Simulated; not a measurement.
# Magnetic state of GdCo3B2 from several starts, part 2 of 2

Wanted: the moments of GdCo3B2 and the energy of each order that was tried.

Plane-wave spin-polarised DFT; first run at PBEsol with U = 6 eV on Gd f; each input names its own settings.

So far, largest site moment (μB): step 2 (order 1, typed as ferro ++++) 7.06; step 3 (run 2 (ferri ++−−)) 7.06; step 4 (start 3: antiferro q=(0,1/2,0) +−+−+−+−) 7.04.

### Step 5. Order 4, typed as antiferro q=(0,1/2,0) +−−++−−+

Level of this step: PBEsol with U = 6 eV on Gd f; plane-wave spin-polarised DFT, collinear, default PAW files, self-consistent single point.

The cell is doubled to 12 atoms to hold this order.

Contents of input.yaml:

```yaml
crystal:
  lattice:
    - [5.059, 0.0, 0.0]
    - [-5.059, 8.7624450354, 0.0]
    - [0.0, 0.0, 3.019]
  atoms:
    - { symbol: Gd, position: [0.0, 0.0, 0.0], spin: 7.0 }
    - { symbol: Gd, position: [0.0, 0.5, 0.0], spin: -7.0 }
    - { symbol: Co, position: [0.5, 0.0, 0.5], spin: -2.0 }
    - { symbol: Co, position: [0.5, 0.5, 0.5], spin: 2.0 }
    - { symbol: Co, position: [0.5, 0.25, 0.5], spin: 2.0 }
    - { symbol: Co, position: [0.5, 0.75, 0.5], spin: -2.0 }
    - { symbol: Co, position: [0.0, 0.25, 0.5], spin: -2.0 }
    - { symbol: Co, position: [0.0, 0.75, 0.5], spin: 2.0 }
    - { symbol: B, position: [0.3333333333, 0.3333333334, 0.0] }
    - { symbol: B, position: [0.3333333333, 0.8333333333, 0.0] }
    - { symbol: B, position: [0.6666666667, 0.1666666666, 0.0] }
    - { symbol: B, position: [0.6666666667, 0.6666666666, 0.0] }
magnetization:
  spin_polarized: true
kpoints:
  mp_grid: { grid: [8, 4, 12] }
hamiltonian:
  xc: pbesol
  hubbard:
    sites: [{ species: Gd, l: f, u_eff: 6.0 }]
    projectors: ortho-atomic
scf:
  occupations: { method: fermi_dirac, width: 0.05 }
checkpoint:
  write: ground.run
  compress: false
  write_wavefunctions: false
  write_every: 100000
```

Run with:

```bash
> dft run input.yaml --threads 4 --pin off --max-ram 8192MiB --backend cpu --events-out ev --progress --plain --runs-dir out
```

Numbers of over 12 decimals in the logs are rounded to 6 here.

What it wrote:

```text
Engine: dft, aarch64-unknown-linux-gnu
Pseudopotentials: kind: paw
Pseudopotential: Gd, paw, valence charge 18, recommended cutoff 420 eV (normal), Gd.paw
Pseudopotential: Co, paw, valence charge 17, recommended cutoff 420 eV (normal), Co.paw
Pseudopotential: B, paw, valence charge 3, recommended cutoff 420 eV (normal), B.paw
Functional definition: PBEsol
  exchange = pbesol_x
  correlation = pbesol_c
Crystal: 12 atoms, lattice volume = 133.830 Å³
Basis set: ecut = 420 eV, 2583 PW (Γ)
[...]
SCF iter  13: F=—  HF=-49630.230457 eV  |F-HF|=—  |Δ(HF+E_count)|=   4.57e-6  Δρ=1.75e-5 (↑1.70e-5 ↓1.75e-5)  dr2=1.69e-6  dr2_m=9.04e-9  M=-0.000 μB ∫|m|=14.596 μB  β_m=0.68  ethr=7.63e-9  ⟨swp⟩=1.9  Hψ=20340  notcnv=0
SCF iter  14: F=—  HF=-49630.230457 eV  |F-HF|=—  |Δ(HF+E_count)|=   2.05e-7  Δρ=3.57e-5 (↑3.57e-5 ↓3.41e-5)  dr2=6.16e-6  dr2_m=2.16e-9  M=-0.000 μB ∫|m|=14.596 μB  β_m=0.67  ethr=1.12e-9  ⟨swp⟩=1.1  Hψ=19341  notcnv=0  recentre
Error: SIGTERM received: cancelled by the caller after 14 completed SCF iterations
```

Run time: 4.9 min. Hardware: 4 threads of Arm Neoverse V2, shared host; peak memory 2.5 GiB.

The run was cut off at its time limit.

The program's message: “Error: SIGTERM received: cancelled by the caller after 14 completed SCF iterations”

### Step 6. Start 5: antiferro q=(0,0,1/2) +−+−+−−+

The density is converged from the given moments; the state reached depends on that start.

This order needs a doubled cell of 12 atoms.

This run holds the same structure in another cell (b 10.118 → 5.059 Å, c 3.019 → 6.038 Å).

input.yaml, the sections that differ from step 5:

```yaml
crystal:
  lattice:
    - [5.059, 0.0, 0.0]
    - [-2.5295, 4.3812225177, 0.0]
    - [0.0, 0.0, 6.038]
  atoms:
    - { symbol: Gd, position: [0.0, 0.0, 0.0], spin: 7.0 }
    - { symbol: Gd, position: [0.0, 0.0, 0.5], spin: -7.0 }
    - { symbol: Co, position: [0.5, 0.0, 0.25], spin: 2.0 }
    - { symbol: Co, position: [0.5, 0.0, 0.75], spin: -2.0 }
    - { symbol: Co, position: [0.5, 0.5, 0.25], spin: 2.0 }
    - { symbol: Co, position: [0.5, 0.5, 0.75], spin: -2.0 }
    - { symbol: Co, position: [0.0, 0.5, 0.25], spin: -2.0 }
    - { symbol: Co, position: [0.0, 0.5, 0.75], spin: 2.0 }
    - { symbol: B, position: [0.3333333333, 0.6666666667, 0.0] }
    - { symbol: B, position: [0.3333333333, 0.6666666667, 0.5] }
    - { symbol: B, position: [0.6666666667, 0.3333333333, 0.0] }
    - { symbol: B, position: [0.6666666667, 0.3333333333, 0.5] }
kpoints:
  mp_grid: { grid: [8, 8, 6] }
# magnetization, hamiltonian, scf, checkpoint: as in step 5
```

What it wrote:

```text
[...]
Crystal: 12 atoms, lattice volume = 133.830 Å³
Basis set: ecut = 420 eV, 2595 PW (Γ)
Bands: 106, of which v1, the nominal top of the filled ones, is band 75 counted from 1 (74 counted from 0)
Symmetry: 4 space group operations
[...]
k-points: 84 of 384 (time reversal used)
[...]
Starting moments: Σ|m| = 12 μB on 6 of 12 sites
[...]
Free energy (F): -49630.220324 eV
[...]
Internal energy: -49630.167721 eV  (E = F + TS)
E sigma→0 (E₀):  -49630.194022 eV
Entropy (-TS):   -0.052603 eV (-4.384 meV/atom)
Fermi energy:    17.126556 eV
[...]
Occupation matrices written to <dir>
[key lines of the parts left out:]
SCF converged after 31 iterations (16 of them in the search for the orbital order of the open f shells)
Magnetization: 0.0000 μB (75.0000 up, 75.0000 down)
```

Wall time 4.4 min (4 threads); peak memory 2.4 GiB.

The run ends antiferromagnetic, with moments up to 7.03 μB; some typed moments fell under 0.15 μB, 2.03 meV an atom above the first run in free energy.

### Step 7. Energies of the orders

Lowest of the starts tried; no proof of the ground state; magnetic atoms are those with over 0.25 μB in the lowest state with moments; «order kept» is no where a typed moment turned over or fell under 0.15 μB. Ranking, by row:

```
                   typed order        final state  order kept  energy over the lowest (meV an atom)  energy (meV a magnetic atom)  largest moment (μB)  net moment (μB a cell)  atoms
                    ferro ++++      ferromagnetic          no                                     0                             0                7.062                   6.959      6
                    ferri ++--      ferromagnetic          no                                     0                             0                7.062                   6.959      6
antiferro q=(0,1/2,0) +-+-+-+-  antiferromagnetic          no                                 1.181                         7.085                7.041                       0     12
antiferro q=(0,0,1/2) +-+-+--+  antiferromagnetic          no                                 2.025                         12.15                7.026                       0     12
```

### Step 8. Results

```yaml
lowest_state_found: ferromagnetic (typed ferro ++++)
largest_site_moment_in_that_state: 7.06 μB
net_moment_a_cell_in_that_state: 6.96 μB
next_state: antiferromagnetic, 7.08 meV a magnetic atom higher
```

What this shows: Of the runs that finished, the ferromagnetic state from the start «ferro ++++» lies lowest, with moments up to 7.06 μB, 7.1 meV a magnetic atom below the next, an antiferromagnetic state. Not in the ranking, since the run did not finish: «antiferro q=(0,1/2,0) +−−++−−+».

**Limits.** Only free energies at a smearing of 0.05 eV are compared; with states at the Fermi level the differences shift at zero width. Only the starts of this study were tried; further patterns, canted and longer-period orders are not in the ranking. The cell is a database entry; whether it is the phase that this substance takes at low temperature was not checked, so the results belong to this structure alone. The 4f shell is half filled, so it carries no orbital moment to first order.

[Logs and program files are shortened in this print: banners, set-up blocks, solver, clock and traceback lines can be left out without a mark of their own.]

[Logs are printed without paths, hosts, clocks, repeated set-up lines and the standing remarks that a program may print on its own settings, such as how far it seeks lower states.]

[Hosts, paths, dates, database ids (printed as entryN), source tags and the programs' standing remarks are cut or masked in the printed files.]

[Where a cell is said to come from a database of computed structures, the database is the Materials Project.]
